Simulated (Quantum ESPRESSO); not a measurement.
# AlP (F-43m): a volume series of phonon spectra, part 3 of 8

Which modes of AlP drive its thermal expansion?

Experimental results on record:
- heat capacity C_P per formula unit 42 J/mol/K and bulk modulus 86 GPa near room temperature (given in “High-Throughput Prediction of Finite-Temperature Properties using the Quasi-Harmonic Approximation”, 2016, arXiv:1603.06924)

Quantum ESPRESSO 7.5; DFT LDA, scalar-relativistic, plane waves, GBRV ultrasoft pseudopotentials.

So far. Step 2 (A first coarse run): The start is under -0.86 GPa at this level and looks like an insulator or semiconductor on this mesh. Step 3 (Finding the static equilibrium): After the last step pw.x solved the final cell once more on a basis chosen for it, which moves the energy without moving the atoms.

The database entry behind the starting cell differs from later determinations by our own check (0.1 to 0.3 % short, probably kX units), so it need not match the best structure at ambient conditions.

## (4) Self-consistent run

A tight ground state at this cell gives the energy of this member; its pressure is the stress at this cutoff, which can carry an offset from the finite basis.

File scf.in:

```
 &control
    calculation='scf',
    prefix='x',
    outdir='./tmp',
    pseudo_dir='./pseudo',
    tprnfor=.true.,
    tstress=.true.,
 /
 &system
    ibrav=0,
    nat=2,
    ntyp=2,
    ecutwfc=30.0,
    ecutrho=180.0,
    occupations='fixed',
    nbnd=6,
 /
 &electrons
    conv_thr=1.0d-12,
    mixing_beta=0.7,
    electron_maxstep=100,
 /
ATOMIC_SPECIES
 Al     26.9815  Al.upf
 P      30.9738  P.upf
CELL_PARAMETERS angstrom
     0.000000000    2.716280753    2.716280753
     2.716280753    0.000000000    2.716280753
     2.716280753    2.716280753    0.000000000
ATOMIC_POSITIONS crystal
 Al     0.000000000   0.000000000   0.000000000
 P      0.250000000   0.250000000   0.250000000
K_POINTS automatic
 8 8 8 0 0 0
```

The run is started by

```sh
OMP_NUM_THREADS=1 mpirun -n 8 pw.x -nk 8 -in scf.in > scf.out
```

What it wrote:

```text
[banner, memory and clock lines left out]
Program PWSCF v.7.5

     Message from routine setup:
     using ibrav=0 with symmetry is DISCOURAGED, use correct ibrav instead

     G-vector sticks info

     bravais-lattice index     =            0
     lattice parameter (alat)  =       7.2592  a.u.
     unit-cell volume          =     270.4896 (a.u.)^3
     number of atoms/cell      =            2
     number of atomic types    =            2
     number of electrons       =         8.00
     number of Kohn-Sham states=            6
     kinetic-energy cutoff     =      30.0000  Ry
     charge density cutoff     =     180.0000  Ry
     scf convergence threshold =      1.0E-12
     mixing beta               =       0.7000
     number of iterations used =            8  plain     mixing
     Exchange-correlation=  SLA  PZ   NOGX NOGC
                           (   1   1   0   0   0   0   0)

     celldm(1)=   7.259196  celldm(2)=   0.000000  celldm(3)=   0.000000
     celldm(4)=   0.000000  celldm(5)=   0.000000  celldm(6)=   0.000000

     crystal axes: (cart. coord. in units of alat)
               a(1) = (   0.000000   0.707107   0.707107 )
               a(2) = (   0.707107   0.000000   0.707107 )
               a(3) = (   0.707107   0.707107   0.000000 )

     reciprocal axes: (cart. coord. in units 2 pi/alat)
               b(1) = ( -0.707107  0.707107  0.707107 )
               b(2) = (  0.707107 -0.707107  0.707107 )
               b(3) = (  0.707107  0.707107 -0.707107 )

     PseudoPot. # 1 for Al read from file:
     ./pseudo/Al.upf
     Pseudo is Ultrasoft + core correction, Zval =  3.0
     Using radial grid of  893 points,  3 beta functions with:
                l(1) =   0
                l(2) =   1
                l(3) =   2
     Q(r) pseudized with  8 coefficients,  rinner =    0.900   0.900   0.900
                                                       0.900   0.900

     PseudoPot. # 2 for P  read from file:
     ./pseudo/P.upf
     Pseudo is Ultrasoft + core correction, Zval =  5.0
     Using radial grid of  903 points,  6 beta functions with:
                l(1) =   0
                l(2) =   0
                l(3) =   1
                l(4) =   1
                l(5) =   2
                l(6) =   2
     Q(r) pseudized with  8 coefficients,  rinner =    1.300   1.300   1.300
                                                       1.300   1.300

     atomic species   valence    mass     pseudopotential
     Al                3.00    26.98150     Al( 1.00)
     P                 5.00    30.97380     P ( 1.00)

     24 Sym. Ops. (no inversion) found

   Cartesian axes

     site n.     atom                  positions (alat units)
         1        Al     tau(   1) = (   0.0000000   0.0000000   0.0000000  )
         2        P      tau(   2) = (   0.3535534   0.3535534   0.3535534  )

     number of k points=    29
                       cart. coord. in units 2pi/alat
        k(    1) = (   0.0000000   0.0000000   0.0000000), wk =   0.0039062
        k(    2) = (   0.0883883   0.0883883  -0.0883883), wk =   0.0312500
        k(    3) = (   0.1767767   0.1767767  -0.1767767), wk =   0.0312500
        k(    4) = (   0.2651650   0.2651650  -0.2651650), wk =   0.0312500
        k(    5) = (  -0.3535534  -0.3535534   0.3535534), wk =   0.0156250
        k(    6) = (   0.1767767   0.0000000   0.0000000), wk =   0.0234375
        k(    7) = (   0.2651650   0.0883883  -0.0883883), wk =   0.0937500
        k(    8) = (   0.3535534   0.1767767  -0.1767767), wk =   0.0937500
        k(    9) = (  -0.2651650  -0.4419417   0.4419417), wk =   0.0937500
        k(   10) = (  -0.1767767  -0.3535534   0.3535534), wk =   0.0937500
        k(   11) = (  -0.0883883  -0.2651650   0.2651650), wk =   0.0937500
        k(   12) = (   0.0000000  -0.1767767   0.1767767), wk =   0.0468750
        k(   13) = (   0.3535534   0.0000000   0.0000000), wk =   0.0234375
        k(   14) = (   0.4419417   0.0883883  -0.0883883), wk =   0.0937500
        k(   15) = (  -0.1767767  -0.5303301   0.5303301), wk =   0.0937500
        k(   16) = (  -0.0883883  -0.4419417   0.4419417), wk =   0.0937500
[...]
k(   22) = (   0.3535534   0.1767767   0.0000000), wk =   0.0937500
        k(   23) = (  -0.2651650  -0.4419417   0.6187184), wk =   0.1875000
        k(   24) = (  -0.1767767  -0.3535534   0.5303301), wk =   0.0937500
        k(   25) = (  -0.1767767  -0.5303301   0.7071068), wk =   0.0937500
        k(   26) = (  -0.0883883  -0.4419417   0.6187184), wk =   0.1875000
        k(   27) = (   0.0000000  -0.3535534   0.5303301), wk =   0.0937500
        k(   28) = (  -0.7071068   0.1767767  -0.0000000), wk =   0.0468750
        k(   29) = (  -0.7071068   0.3535534   0.0000000), wk =   0.0234375

     Dense  grid:    11017 G-vectors     FFT dimensions: (  32,  32,  32)

     Smooth grid:     5985 G-vectors     FFT dimensions: (  25,  25,  25)

     Initial potential from superposition of free atoms

     starting charge       7.9977, renormalised to       8.0000
     Starting wfcs are    8 randomized atomic wfcs

     per-process dynamical memory:    14.0 Mb

     Self-consistent Calculation

     iteration #  1     ecut=    30.00 Ry     beta= 0.70
     Davidson diagonalization with overlap
     ethr =  1.00E-02,  avg # of iterations =  3.2

     total energy              =     -22.27093970 Ry
     estimated scf accuracy    <       0.09339756 Ry

     iteration #  2     ecut=    30.00 Ry     beta= 0.70
     Davidson diagonalization with overlap
     ethr =  1.17E-03,  avg # of iterations =  2.1

     total energy              =     -22.29062010 Ry
     estimated scf accuracy    <       0.01477889 Ry

     iteration #  3     ecut=    30.00 Ry     beta= 0.70
     Davidson diagonalization with overlap
     ethr =  1.85E-04,  avg # of iterations =  2.5

     total energy              =     -22.29315248 Ry
     estimated scf accuracy    <       0.00042451 Ry

     iteration #  4     ecut=    30.00 Ry     beta= 0.70
     Davidson diagonalization with overlap
     ethr =  5.31E-06,  avg # of iterations =  5.6

     total energy              =     -22.29319264 Ry
     estimated scf accuracy    <       0.00003447 Ry

     iteration #  5     ecut=    30.00 Ry     beta= 0.70
     Davidson diagonalization with overlap
     ethr =  4.31E-07,  avg # of iterations =  5.4

     total energy              =     -22.29322441 Ry
     estimated scf accuracy    <       0.00000125 Ry

     iteration #  6     ecut=    30.00 Ry     beta= 0.70
     Davidson diagonalization with overlap
     ethr =  1.56E-08,  avg # of iterations =  3.5

     total energy              =     -22.29322513 Ry
     estimated scf accuracy    <       0.00000002 Ry

     iteration #  7     ecut=    30.00 Ry     beta= 0.70
     Davidson diagonalization with overlap
     ethr =  2.50E-10,  avg # of iterations =  3.8

     total energy              =     -22.29322514 Ry
     estimated scf accuracy    <          2.0E-09 Ry

     iteration #  8     ecut=    30.00 Ry     beta= 0.70
     Davidson diagonalization with overlap
     ethr =  2.54E-11,  avg # of iterations =  2.7

     total energy              =     -22.29322514 Ry
     estimated scf accuracy    <          1.4E-11 Ry

     iteration #  9     ecut=    30.00 Ry     beta= 0.70
     Davidson diagonalization with overlap
     ethr =  1.73E-13,  avg # of iterations =  5.1

     total energy              =     -22.29322514 Ry
     estimated scf accuracy    <          1.6E-12 Ry

     iteration # 10     ecut=    30.00 Ry     beta= 0.70
     Davidson diagonalization with overlap
     ethr =  1.00E-13,  avg # of iterations =  1.0

     End of self-consistent calculation

          k = 0.0000 0.0000 0.0000 (   749 PWs)   bands (ev):

    -6.6523   4.9755   4.9755   4.9755   8.1733   9.4415

          k = 0.0884 0.0884-0.0884 (   743 PWs)   bands (ev):

    -6.4757   3.7147   4.8209   4.8209   8.5832   9.7305

          k = 0.1768 0.1768-0.1768 (   754 PWs)   bands (ev):

    -5.9771   1.7209   4.5162   4.5162   8.1843  10.0396

          k = 0.2652 0.2652-0.2652 (   763 PWs)   bands (ev):

    -5.3013   0.0367   4.2742   4.2742   7.8031   9.8461

          k =-0.3536-0.3536 0.3536 (   754 PWs)   bands (ev):

    -4.9129  -0.7003   4.1867   4.1867   7.6668   9.7008

          k = 0.1768 0.0000 0.0000 (   761 PWs)   bands (ev):

    -6.4165   3.8362   4.4830   4.4830   8.8052   9.2894

          k = 0.2652 0.0884-0.0884 (   757 PWs)   bands (ev):

    -6.0229   2.2977   4.1026   4.1731   8.5871   9.6729

          k = 0.3536 0.1768-0.1768 (   746 PWs)   bands (ev):

    -5.3896   0.5944   3.7154   3.8885   8.3694   9.7736

          k =-0.2652-0.4419 0.4419 (   753 PWs)   bands (ev):

    -4.8443  -0.4814   3.3345   3.9077   8.2764   9.5658

          k =-0.1768-0.3536 0.3536 (   756 PWs)   bands (ev):

    -4.9813  -0.2317   3.1791   4.1443   8.4464   9.6690

          k =-0.0884-0.2652 0.2652 (   754 PWs)   bands (ev):

    -5.6188   1.1277   3.3290   4.5127   8.8187  10.0005

          k = 0.0000-0.1768 0.1768 (   753 PWs)   bands (ev):

    -6.1903   2.7363   3.9221   4.8262   9.1391   9.5883

          k = 0.3536 0.0000 0.0000 (   729 PWs)   bands (ev):

    -5.7451   2.0304   3.6400   3.6400   7.6954   8.9433

          k = 0.4419 0.0884-0.0884 (   751 PWs)   bands (ev):

    -5.2085   0.9221   3.0120   3.3700   7.5929   8.8438

          k =-0.1768-0.5303 0.5303 (   748 PWs)   bands (ev):

    -4.6432  -0.0408   2.2192   3.3741   7.6286  10.1885

          k =-0.0884-0.4419 0.4419 (   748 PWs)   bands (ev):

    -4.5524  -0.1514   1.7753   3.6475   7.9676  11.0393

          k = 0.0000-0.3536 0.3536 (   754 PWs)   bands (ev):

[...]
k = 0.5303-0.0000 0.0000 (   753 PWs)   bands (ev):

[...]
k =-0.0884-0.6187 0.6187 (   751 PWs)   bands (ev):

[...]
k = 0.0000-0.5303 0.5303 (   740 PWs)   bands (ev):

[...]
k =-0.7071 0.0000 0.0000 (   740 PWs)   bands (ev):

[...]
k = 0.3536 0.1768 0.0000 (   755 PWs)   bands (ev):

[...]
k =-0.2652-0.4419 0.6187 (   753 PWs)   bands (ev):

[...]
k =-0.1768-0.3536 0.5303 (   750 PWs)   bands (ev):

[...]
k =-0.1768-0.5303 0.7071 (   755 PWs)   bands (ev):

    -4.6948   0.2746   2.3816   2.9096   7.8493   8.7650

          k =-0.0884-0.4419 0.6187 (   748 PWs)   bands (ev):

    -4.3182  -0.0891   1.6754   2.7350   8.2482  10.1291

          k = 0.0000-0.3536 0.5303 (   747 PWs)   bands (ev):

    -4.4484   0.0498   1.5167   3.0715   8.7186  10.5081

          k =-0.7071 0.1768-0.0000 (   746 PWs)   bands (ev):

    -4.1985  -0.2847   2.2326   2.3760   7.5013   8.4370

          k =-0.7071 0.3536 0.0000 (   744 PWs)   bands (ev):

    -4.1707  -0.0516   1.6901   2.0476   9.2058  10.8502

     highest occupied, lowest unoccupied level (ev):     4.9755    6.3901

!    total energy              =     -22.29322514 Ry
     estimated scf accuracy    <          7.9E-15 Ry

     The total energy is the sum of the following terms:
     one-electron contribution =       3.60799016 Ry
     hartree contribution      =       1.81931261 Ry
     xc contribution           =     -10.19252735 Ry
     ewald contribution        =     -17.52800057 Ry

     convergence has been achieved in  10 iterations

     Forces acting on atoms (cartesian axes, Ry/au):

     atom    1 type  1   force =     0.00000000    0.00000000    0.00000000
     atom    2 type  2   force =     0.00000000   -0.00000000    0.00000000

     Total force =     0.000000     Total SCF correction =     0.000000

     Computing stress (Cartesian axis) and pressure

          total   stress  (Ry/bohr**3)                   (kbar)     P=        0.05
   0.00000035  -0.00000000  -0.00000000            0.05       -0.00       -0.00
  -0.00000000   0.00000035  -0.00000000           -0.00        0.05       -0.00
  -0.00000000  -0.00000000   0.00000035           -0.00       -0.00        0.05

     XML data file, charge density, pseudopotentials, collected wavefunctions
```

It took 1.4 s on 8 MPI ranks of Arm Neoverse V1, shared host.

On a basis chosen for the relaxed cell the pressure is 0.005 GPa, small enough for phonons.

(Part 3 of 8 ends here.)

[Logs are printed without paths, hosts, clocks, repeated set-up lines and the standing remarks that a program may print on its own settings, such as how far it seeks lower states.]

[Hosts, paths, dates, database ids (printed as entryN), source tags and the programs' standing remarks are cut or masked in the printed files.]

[A step with changed settings may run another functional than the one named; its input shows which.]

[Of the runs on displaced cells, only some may be shown.]
